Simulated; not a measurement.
# TePb (Fm-3m) under biaxial strain in the (001) plane, part 2 of 3

Wanted: the shifts of the zone-centre modes of TePb (Fm-3m) with strain.

DFT PBE, scalar-relativistic, plane waves, PAW; PAW set soft_1.

So far. Step 3 (Tight relaxation): The forces vanish by symmetry and the pressure is 0.004 GPa, within the tolerances set. The cell now holds 35.44 Å³/atom.

In doubt: the program warns that the response may not be converged on this k-mesh (step 4), which bears on the force constants and all frequencies.

## (4) Zone-centre response at rest

The modes at rest are the reference of the series, and the response to a field gives the dielectric tensor and the Born charges.

The input, input.yaml:

```yaml
crystal:
  lattice:
    - [0.0, 3.2847099401, 3.2847099401]
    - [3.2847099401, 0.0, 3.2847099401]
    - [3.2847099401, 3.2847099401, 0.0]
  atoms:
    - { symbol: Te, position: [0.5, 0.5, 0.5] }
    - { symbol: Pb, position: [0.0, 0.0, 0.0] }
kpoints:
  mp_grid: { grid: [16, 16, 16] }
hamiltonian:
  xc: pbe
  pseudopotentials: { kind: paw, paw: { folder: soft_1 } }
scf:
  occupations: { method: fixed }
output:
  eigenvalues: true
phonons:
  method: dfpt
  dielectric: true
  rigid_motions: translations
```

Command:

```bash
dft run input.yaml --threads 4 --pin off --max-ram 10240MiB --backend cpu --events-out ev --progress --plain --runs-dir out
```

Numbers of over 12 decimals in the logs are rounded to 6 here.

Log:

```text
[...]
Crystal: 2 atoms, lattice volume = 70.880 Å³
Basis set: ecut = 420 eV, 1411 PW (Γ), exchange–correlation on 64×64×64 points (8 copies of the dense FFT grid, shifted against one another)
Bands: 19, of which v1, the nominal top of the filled ones, is band 15 counted from 1 (14 counted from 0)
Symmetry: 48 space group operations
k-points: 349 of 4096 (irreducible under 8 space group operations, time reversal used)
[...]
SCF iter   1: F=—  HF=-18890.144579 eV  |F-HF|=—  |Δ(HF+E_count)|=         —  Δρ=2.59e-2  dr2=1.40e0  ethr=3.10e-3  ⟨swp⟩=5.0  Hψ=28708  notcnv=0  defer=621
[...]
SCF iter   9: F=-18889.700690 eV  HF=-18889.700690 eV  |F-HF|=1.82e-11  |Δ(HF+E_count)|=  1.35e-10  Δρ=1.79e-7  dr2=1.64e-11  ethr=1.00e-12  ⟨swp⟩=10.5  Hψ=47870  notcnv=0
SCF 1 converged in 9 iterations: F = -18889.700690 eV  dr2 = 1.64e-11
[...]
DFPT response loops at Γ: preconditioner auto → none (the input reference at scf.mixing.eps_inf says where Resta's filter doesn't serve); β = 0.50; Broyden in place of MSR1
── the response to a field inside a basis, on 16×16×16 k-points: an SCF that follows is theirs, and a resumed run solves both again ──
Bands: 16, of which v1, the nominal top of the filled ones, is band 15 counted from 1 (14 counted from 0)
k-points: 408 of 4096 (irreducible under 12 space group operations)
[...]
Eigensolver: Dense (408 Hₖ)
SCF iter   1: F=—  HF=-18889.688062 eV  |F-HF|=—  |Δ(HF+E_count)|=         —  Δρ=9.66e-5  dr2=1.99e-6  ethr=1.00e-1
[...]
SCF iter   4: F=-18889.688066 eV  HF=-18889.688066 eV  |F-HF|=1.10e-9  |Δ(HF+E_count)|=   3.94e-8  Δρ=1.91e-6  dr2=5.19e-9  ethr=3.62e-10
SCF 1 converged in 4 iterations: F = -18889.688066 eV  dr2 = 5.19e-9
[...]
WARN: field response: ε∞ stands inside a basis, on 16×16×16 points; the force constants stand on the 16×16×16 k-mesh, whose period is 13.58 times the interband length at k = (0.0000, 0.0000, -0.5000), direct gap 0.834 eV, under 14: take them and everything formed from them as unconverged, and compare with a denser kpoints.mp_grid
SCF converged after 9 iterations
Free energy (F): -18889.700690 eV
[...]
Internal energy: -18889.700690 eV  (E = F + TS)
E sigma→0 (E₀):  -18889.700690 eV
Fermi energy:    8.000306 eV
[...]
--- Band table (eV; the first three rows and the last of 349) ---
  k-point 0: bands = [... 11 lower, 2.2884, 6.8452, 6.8452, 6.8452, 12.0309, 12.0309, 12.0309, 13.9378]
  k-point 1: bands = [... 11 lower, 2.1910, 6.8544, 6.8544, 6.8982, 11.8041, 11.8715, 11.8715, 13.8669]
  k-point 2: bands = [... 11 lower, 1.9206, 6.8826, 6.8826, 7.0377, 11.2936, 11.4810, 11.4810, 13.7824]
  k-point 348: bands = [... 11 lower, 0.1956, 4.5647, 4.5647, 7.7243, 9.7323, 13.2122, 13.2122, 14.7627]
--- Phonons (Γ-DFPT): 2 representative perturbations + reference, on 349 of 4096 k-points (Σ response iterations 6) ---
  k mesh reduced under 8 symmetry operations, with k and −k counted as one. Each operation leaves every solved perturbation unchanged. A smaller set is not considered because the run solves the response to a homogeneous field
  ASR residual: 3.955e-4 → 0.000e0 eV/Å²; symmetrization residual: 4.243e-6 eV/Å²
  ASR residual per site (eV/Å²): 3.95e-4 7.59e-5
  Γ frequencies (cm⁻¹): 0.00 0.00 0.00 25.36 25.36 25.36
  ε∞ (high-frequency dielectric tensor):
       26.307142    -0.000000     0.000000
       -0.000000    26.307142     0.000000
        0.000000     0.000000    26.307142
  ε⁰ (static dielectric tensor: ions relaxed, cell fixed):
      476.126517     0.000000     0.000000
        0.000000   476.126517     0.000000
        0.000000     0.000000   476.126517
  ε⁰ − ε∞ (ionic part):
      449.819376     0.000000     0.000000
        0.000000   449.819376     0.000000
        0.000000     0.000000   449.819376
  softest optical mode at Γ: 25.36 cm⁻¹; the repairs (sum rule, projections) moved no ω² at Γ by more than (0.95 cm⁻¹)²
  Born effective charges Z* (e; rows j = field, columns β = displacement):
    site 0:
        -5.73717   -0.00000   -0.00000
         0.00000   -5.73717    0.00000
        -0.00000    0.00000   -5.73717
    site 1:
         5.73717    0.00000    0.00000
        -0.00000    5.73717   -0.00000
         0.00000   -0.00000    5.73717
  Z* charge neutrality: 6.876e-3 e pre-enforcement
  solved inside a basis spanned on kpoints, on 16×16×16 k-points, its susceptibility summed on 20×20×20: ε∞ is read to err by 1.1e-1, Z* by 2.6e-2 e (field_mesh: kpoints solves on kpoints); Z* is corrected for what the basis lacks
  optical modes at Γ without the LO–TO term, one row a degenerate level:
      ω (cm⁻¹)  modes    IR ((D/Å)²/amu)
         25.36      3            28.8485
  optical modes at Γ + LO–TO along q̂ = [1.0000, 0.0000, 0.0000]:
      ω (cm⁻¹)  modes    IR ((D/Å)²/amu)
         25.36      2            19.2324
        107.90      1             9.6162
  optical modes at Γ + LO–TO along q̂ = [0.0000, 1.0000, 0.0000]:
      ω (cm⁻¹)  modes    IR ((D/Å)²/amu)
         25.36      2            19.2324
        107.90      1             9.6162
  optical modes at Γ + LO–TO along q̂ = [0.0000, 0.0000, 1.0000]:
      ω (cm⁻¹)  modes    IR ((D/Å)²/amu)
         25.36      2            19.2324
        107.90      1             9.6162
```

Wall time 1.8 min (4 threads of Arm Neoverse V2, shared host); peak memory 2 GiB; 7.2 min of CPU time.

In the SCF lines HF is the Harris–Foulkes energy and dr2 the Hartree energy of the density residual, in eV; the loop may stop once dr2 is under the threshold and the program's other checks hold. Hψ counts applications of the Hamiltonian.

This step gave:

```
sum-rule residual before enforcement                    : 3.95e-4 eV/Å²
miss of the charge sum rule                             : 0.006876 e
estimated error of the dielectric tensor                : 0.1083
estimated error of the Born charges                     : 0.02613 e
point group                                             : m-3m
highest optical mode at the zone centre (no LO-TO term) : 25.36 cm⁻¹
lowest optical zone-centre mode                         : 25.36 cm⁻¹
mean high-frequency dielectric constant                 : 26.31
largest Born charge (third of the trace)                : -5.737 e
mean static dielectric constant                         : 476.1
top of the zone-centre spectrum with the field          : 107.9 cm⁻¹
```

Without the LO-TO term. Patterns of degenerate modes are one choice out of their space. Modes at Γ, with each element's share of the kinetic energy:

| mode | frequency (cm⁻¹) | symmetry | Te % | Pb % |
| --- | --- | --- | --- | --- |
| 1 | 0.0 | acoustic | 38 | 62 |
| 2 | 0.0 | acoustic | 38 | 62 |
| 3 | 0.0 | acoustic | 38 | 62 |
| 4 | 25.4 | T1u | 62 | 38 |
| 5 | 25.4 | T1u | 62 | 38 |
| 6 | 25.4 | T1u | 62 | 38 |

Displacements in mode 6 (25.4 cm⁻¹), the largest set to 1:
```
Te1  0.00  0.00  1.00
Pb2  0.00  0.00 -0.62
```

Optical modes at the zone centre, without and with the macroscopic field of the longitudinal modes; each column is sorted by frequency, so a row need not hold one and the same mode. Modes with and without the field, by row:

| rank among optical modes | no field (cm⁻¹) | q along (1, 0, 0) (cm⁻¹) |
| --- | --- | --- |
| 1 | 25.4 | 25.4 |
| 2 | 25.4 | 25.4 |
| 3 | 25.4 | 107.9 |

Born charge (rows field, columns displacement) (e), principal values of the symmetric part by kind of site:

| atom | atoms with these values | low | middle | high | mean |
| --- | --- | --- | --- | --- | --- |
| Te1 | 1 | -5.74 | -5.74 | -5.74 | -5.74 |
| Pb2 | 1 | 5.74 | 5.74 | 5.74 | 5.74 |

In full for Te1:

```
-5.74  0.00  0.00
 0.00 -5.74  0.00
 0.00  0.00 -5.74
```

High-frequency dielectric tensor:

```
26.31  0.00  0.00
 0.00 26.31  0.00
 0.00  0.00 26.31
```

Static dielectric tensor (ions relaxed, fixed cell):

```
476.1   0.0   0.0
  0.0 476.1   0.0
  0.0   0.0 476.1
```

Transverse modes. Lines of the infrared spectrum (strongest = 100):

| position (cm⁻¹) | label | relative intensity |
| --- | --- | --- |
| 25 | T1u | 100 |

Before it was imposed, the acoustic sum rule was missed by 4.0e-4 eV/Å² and the charge sum rule by 0.0069 e. Small misses are needed for a sound result but don't prove that mesh and cutoff are converged. The lowest optical mode is real, 25.4 cm⁻¹.

The log warns of the k mesh: “the force constants stand on the 16×16×16 k-mesh, whose period is 13.58 times the interband length at k = (0.0000, 0.0000, -0.5000), direct gap 0.834 eV, under 14: take them and everything formed from them as unconverged”. So the frequencies of this run count as unconverged too.

## (5) A member of the series: biaxial strain of +4 % in the (001) plane

The cell takes a biaxial strain of +4 % in the (001) plane. The strained lengths are held, while the rest of the cell and the atoms relax.

The input, input.yaml:

```yaml
crystal:
  lattice:
    - [0.0, 3.4160983377, 3.2734831794]
    - [3.4160983377, 0.0, 3.2734831794]
    - [3.4160983377, 3.4160983377, 0.0]
  atoms:
    - { symbol: Te, position: [0.5, 0.5, 0.5] }
    - { symbol: Pb, position: [0.0, 0.0, 0.0] }
  conventional_axes: [[-1, 1, 1], [1, -1, 1], [1, 1, -1]]
kpoints:
  mp_grid: { grid: [16, 16, 16] }
hamiltonian:
  xc: pbe
  pseudopotentials: { kind: paw, paw: { folder: soft_1 } }
scf:
  occupations: { method: gaussian, width: 0.02 }
output:
  forces: true
  stress: true
  eigenvalues: true
relax:
  adjacent_minimum: "off"
  f_tol: 0.001
  max_steps: 60
  cell: { stress_tol: 0.01, fix: [a, b, gamma] }
```

Log:

```text
[...]
Crystal: 2 atoms, lattice volume = 76.401 Å³
Basis set: ecut = 420 eV, 1455 PW (Γ), exchange–correlation on 64×64×72 points (8 copies of the dense FFT grid, shifted against one another)
Bands: 19, of which v1, the nominal top of the filled ones, is band 15 counted from 1 (14 counted from 0)
Symmetry: 16 space group operations
[...]
k-points: 349 of 4096
[...]
k-point 348: bands = [... 11 lower, -0.3546, 3.2697, 4.7416, 4.7416, 10.6514, 11.8557, 11.8557, 13.3659]
--- Relaxed structure (2 steps of the walk, 2 accepted, 1 SCFs on fresh bases) ---
[...]
cell:  # Å, volume = 76.3081 Å³
    - [0.0, 3.4160983377, 3.269489]
    - [3.4160983377, 0.0, 3.269489]
    - [3.4160983377, 3.4160983377, 0.0]
  atoms:
    - { symbol: Te, position: [0.5, 0.5, 0.5] }
    - { symbol: Pb, position: [0, 0, 0] }
[key lines of the parts left out:]
SCF converged after 6 iterations
Free energy (F): -18889.634866 eV
Fermi energy:    7.415368 eV
P = ⅓ Tr σ = -2.2090 GPa (-22.090 kbar)
```

The job ended after 21 s (4 threads; peak memory 0.7 GiB).

Step by step:

| step | energy less that of the first step (eV) | largest force component (eV/Å) | pressure (GPa) | volume (Å³) |
| --- | --- | --- | --- | --- |
| 1 | 0.0000 | 0.0000 | -2.25 | 76.40 |
| 2 | 0.0000 | 0.0000 | -2.21 | 76.31 |
| 3* | 0.0000 | 0.0000 | -2.21 | 76.31 |

Relaxation steps marked * repeat the geometry before them on a plane-wave basis chosen anew for their cell, so energy and pressure can jump there.

Forces are held to the 16 operations that the run works with; a distortion that breaks them can't arise in this run.

| conventional cell, symmetrised | before | after | change |
| --- | --- | --- | --- |
| a (Å) | 4.831 | 4.831 | -0.0 % |
| b (Å) | 4.831 | 4.831 | -0.0 % |
| c (Å) | 6.547 | 6.539 | -0.1 % |
| volume (Å³/atom) | 38.20 | 38.15 | -0.1 % |

Final coordinates:

```xyz
2
Lattice="0.0000 3.4161 3.2695 3.4161 0.0000 3.2695 3.4161 3.4161 0.0000" Properties=species:S:1:pos:R:3 pbc="T T T"
Te    3.4161    3.4161    3.2695
Pb    0.0000    0.0000    0.0000
```

This step gave:

```
pressure          : -2.209 GPa
gap on the k-mesh : 0.8735 eV
volume per atom   : 38.15 Å³
```

The forces vanish by symmetry.

## (6) Zone-centre modes of the member: biaxial strain of +4 % in the (001) plane

The zone-centre modes follow for biaxial strain of +4 % in the (001) plane, with the response to a field.

input.yaml, the sections that differ from step 5:

```yaml
crystal:
  lattice:
    - [0.0, 3.4160983377, 3.2694891313]
    - [3.4160983377, 0.0, 3.2694891313]
    - [3.4160983377, 3.4160983377, 0.0]
  atoms:
    - { symbol: Te, position: [0.5, 0.5, 0.5] }
    - { symbol: Pb, position: [0.0, 0.0, 0.0] }
scf:
  occupations: { method: fixed }
output:
  eigenvalues: true
phonons:
  method: dfpt
  dielectric: true
  rigid_motions: translations
# kpoints, hamiltonian: as in step 5
# relax: removed
```

Log:

```text
[...]
Crystal: 2 atoms, lattice volume = 76.308 Å³
Basis set: ecut = 420 eV, 1455 PW (Γ), exchange–correlation on 72×72×72 points (8 copies of the dense FFT grid, shifted against one another)
Bands: 19, of which v1, the nominal top of the filled ones, is band 15 counted from 1 (14 counted from 0)
Symmetry: 16 space group operations
k-points: 1098 of 4096 (irreducible under 2 space group operations, time reversal used)
[...]
SCF iter   1: F=—  HF=-18890.167498 eV  |F-HF|=—  |Δ(HF+E_count)|=         —  Δρ=2.68e-2  dr2=1.71e0  ethr=3.10e-3  ⟨swp⟩=4.9  Hψ=89367  notcnv=0  defer=1986
[...]
SCF iter   9: F=-18889.634866 eV  HF=-18889.634866 eV  |F-HF|=1.46e-11  |Δ(HF+E_count)|=  6.26e-10  Δρ=9.27e-8  dr2=6.96e-12  ethr=1.00e-12  ⟨swp⟩=11.6  Hψ=160585  notcnv=0
SCF 1 converged in 9 iterations: F = -18889.634866 eV  dr2 = 6.96e-12
[...]
NSCF: frozen V_eff on 3 k-points
[...]
Bands: 16, of which v1, the nominal top of the filled ones, is band 15 counted from 1 (14 counted from 0)
k-points: 1088 of 4096 (irreducible under 4 space group operations)
[...]
Eigensolver: Dense (1088 Hₖ)
SCF iter   1: F=—  HF=-18889.625997 eV  |F-HF|=—  |Δ(HF+E_count)|=         —  Δρ=1.01e-4  dr2=1.83e-6  ethr=1.00e-1
[...]
SCF iter   3: F=-18889.626000 eV  HF=-18889.626000 eV  |F-HF|=1.55e-8  |Δ(HF+E_count)|=   1.02e-6  Δρ=9.24e-6  dr2=5.19e-8  ethr=1.37e-9
SCF 1 converged in 3 iterations: F = -18889.626000 eV  dr2 = 5.19e-8
[...]
SCF converged after 9 iterations
Free energy (F): -18889.634866 eV
[...]
Internal energy: -18889.634866 eV  (E = F + TS)
E sigma→0 (E₀):  -18889.634866 eV
Fermi energy:    6.978592 eV
[...]
--- Band table (eV; the first three rows and the last of 1098) ---
  k-point 0: bands = [... 11 lower, 1.0509, 5.7440, 6.1552, 6.1552, 10.5589, 10.5589, 11.4698, 12.9317]
  k-point 1: bands = [... 11 lower, 0.9745, 5.7762, 6.1583, 6.1742, 10.3833, 10.4321, 11.2846, 12.9141]
  k-point 2: bands = [... 11 lower, 0.7593, 5.8610, 6.1688, 6.2311, 9.9660, 10.1139, 10.8522, 12.8641]
  k-point 1097: bands = [... 11 lower, -0.3546, 3.2697, 4.7416, 4.7416, 10.6514, 11.8557, 11.8557, 13.3659]
[...]
ASR residual: 9.921e-5 → 0.000e0 eV/Å²; symmetrization residual: 5.335e-5 eV/Å²
  ASR residual per site (eV/Å²): 9.92e-5 9.30e-5
  Γ frequencies (cm⁻¹): -50.48 -50.48 0.00 0.00 0.00 25.58
  ε∞ (high-frequency dielectric tensor):
       23.132977    -0.000000     0.000000
       -0.000000    23.132977    -0.000000
        0.000000    -0.000000    26.223181
[...]
Born effective charges Z* (e; rows j = field, columns β = displacement):
    site 0:
        -5.36953   -0.00000   -0.00000
         0.00000   -5.36953    0.00000
        -0.00000    0.00000   -6.28988
    site 1:
         5.36953    0.00000    0.00000
        -0.00000    5.36953   -0.00000
         0.00000   -0.00000    6.28988
  Z* charge neutrality: 7.445e-3 e pre-enforcement
[...]
optical modes at Γ without the LO–TO term, one row a degenerate level:
      ω (cm⁻¹)  modes    IR ((D/Å)²/amu)
        -50.48      2            16.8465
         25.58      1            11.5583
  optical modes at Γ + LO–TO along q̂ = [1.0000, 0.0000, 0.0000]:
      ω (cm⁻¹)  modes    IR ((D/Å)²/amu)
        -50.48      1             8.4233
         25.58      1            11.5583
         87.35      1             8.4233
  optical modes at Γ + LO–TO along q̂ = [0.0000, 1.0000, 0.0000]:
      ω (cm⁻¹)  modes    IR ((D/Å)²/amu)
        -50.48      1             8.4233
         25.58      1            11.5583
         87.35      1             8.4233
  optical modes at Γ + LO–TO along q̂ = [0.0000, 0.0000, 1.0000]:
      ω (cm⁻¹)  modes    IR ((D/Å)²/amu)
        -50.48      2            16.8465
        113.90      1            11.5583
```

Elapsed: 7.9 min, on 4 threads; peak memory 5.1 GiB.

Numbers from this step:

```
sum-rule residual before enforcement                    : 9.92e-5 eV/Å²
miss of the charge sum rule                             : 0.007445 e
estimated error of the dielectric tensor                : 0.1262
estimated error of the Born charges                     : 0.03524 e
point group                                             : 4/mmm
highest optical mode at the zone centre (no LO-TO term) : 25.58 cm⁻¹
lowest optical zone-centre mode                         : -50.48 cm⁻¹
mean high-frequency dielectric constant                 : 24.16
largest Born charge (third of the trace)                : -5.676 e
top of the zone-centre spectrum with the field          : 113.9 cm⁻¹
```

Without the LO-TO term. Patterns of degenerate modes are one choice out of their space. Modes at Γ, with each element's share of the kinetic energy (negative means imaginary):

| mode | frequency (cm⁻¹) | symmetry | Te % | Pb % |
| --- | --- | --- | --- | --- |
| 1 | -50.5 | Eu | 62 | 38 |
| 2 | -50.5 | Eu | 62 | 38 |
| 3 | 0.0 | acoustic | 38 | 62 |
| 4 | 0.0 | acoustic | 38 | 62 |
| 5 | 0.0 | acoustic | 38 | 62 |
| 6 | 25.6 | A2u | 62 | 38 |

Displacements in mode 1 (-50.5 cm⁻¹), the largest set to 1:
```
Te1  1.00  0.00  0.00
Pb2 -0.62  0.00  0.00
```

Displacements in mode 6 (25.6 cm⁻¹), the largest set to 1:
```
Te1  0.00  0.00  1.00
Pb2  0.00  0.00 -0.62
```

Transverse modes; imaginary modes are left out. Infrared lines, with heights relative to the strongest:

| position (cm⁻¹) | label | relative intensity |
| --- | --- | --- |
| 26 | A2u | 100 |

Without the LO-TO term the lowest optical mode is imaginary, 50.5i cm⁻¹, so the energy falls along it, and the highest lies at 25.6 cm⁻¹.

## (7) A member of the series: biaxial strain of -4 % in the (001) plane

The cell takes a biaxial strain of -4 % in the (001) plane. The strained lengths are held, while the rest of the cell and the atoms relax.

The input, input.yaml:

```yaml
crystal:
  lattice:
    - [0.0, 3.1533215425, 3.2953667175]
    - [3.1533215425, 0.0, 3.2953667175]
    - [3.1533215425, 3.1533215425, 0.0]
  atoms:
    - { symbol: Te, position: [0.5, 0.5, 0.5] }
    - { symbol: Pb, position: [0.0, 0.0, 0.0] }
  conventional_axes: [[-1, 1, 1], [1, -1, 1], [1, 1, -1]]
kpoints:
  mp_grid: { grid: [16, 16, 16] }
hamiltonian:
  xc: pbe
  pseudopotentials: { kind: paw, paw: { folder: soft_1 } }
scf:
  occupations: { method: gaussian, width: 0.02 }
output:
  forces: true
  stress: true
  eigenvalues: true
relax:
  adjacent_minimum: "off"
  f_tol: 0.001
  max_steps: 60
  cell: { stress_tol: 0.01, fix: [a, b, gamma] }
```

Log:

```text
[...]
Crystal: 2 atoms, lattice volume = 65.535 Å³
Basis set: ecut = 420 eV, 1283 PW (Γ), exchange–correlation on 64×64×60 points (8 copies of the dense FFT grid, shifted against one another)
Bands: 19, of which v1, the nominal top of the filled ones, is band 15 counted from 1 (14 counted from 0)
Symmetry: 16 space group operations
[...]
k-points: 349 of 4096
[...]
k-point 348: bands = [... 11 lower, 2.1560, 4.5735, 6.3384, 6.3384, 12.5112, 14.9588, 14.9588, 15.6838]
--- Relaxed structure (2 steps of the walk, 2 accepted, 1 SCFs on fresh bases) ---
[...]
cell:  # Å, volume = 65.5999 Å³
    - [0, 3.1533215425, 3.298655]
    - [3.1533215425, 0, 3.298655]
    - [3.1533215425, 3.1533215425, 0]
  atoms:
    - { symbol: Te, position: [0.5, 0.5, 0.500000] }
    - { symbol: Pb, position: [0, 0, 0] }
[key lines of the parts left out:]
SCF converged after 5 iterations
Free energy (F): -18889.609467 eV
Fermi energy:    9.584599 eV
P = ⅓ Tr σ = 3.8526 GPa (38.526 kbar)
```

It took 17 s on 4 threads; peak memory 0.64 GiB; 66 s of CPU time.

Little changed from the start: no atom moved by 0.005 Å and no cell edge by 0.1 %.

This step gave:

| Property | Result |
| --- | --- |
| pressure | 3.853 GPa |
| gap on the k-mesh | 0.5678 eV |
| volume per atom | 32.80 Å³ |

The forces vanish by symmetry.

[end of part 2 of 3]

[Logs are printed without paths, hosts, clocks, repeated set-up lines and the standing remarks that a program may print on its own settings, such as how far it seeks lower states.]

[Hosts, paths, dates, database ids (printed as entryN), source tags and the programs' standing remarks are cut or masked in the printed files.]
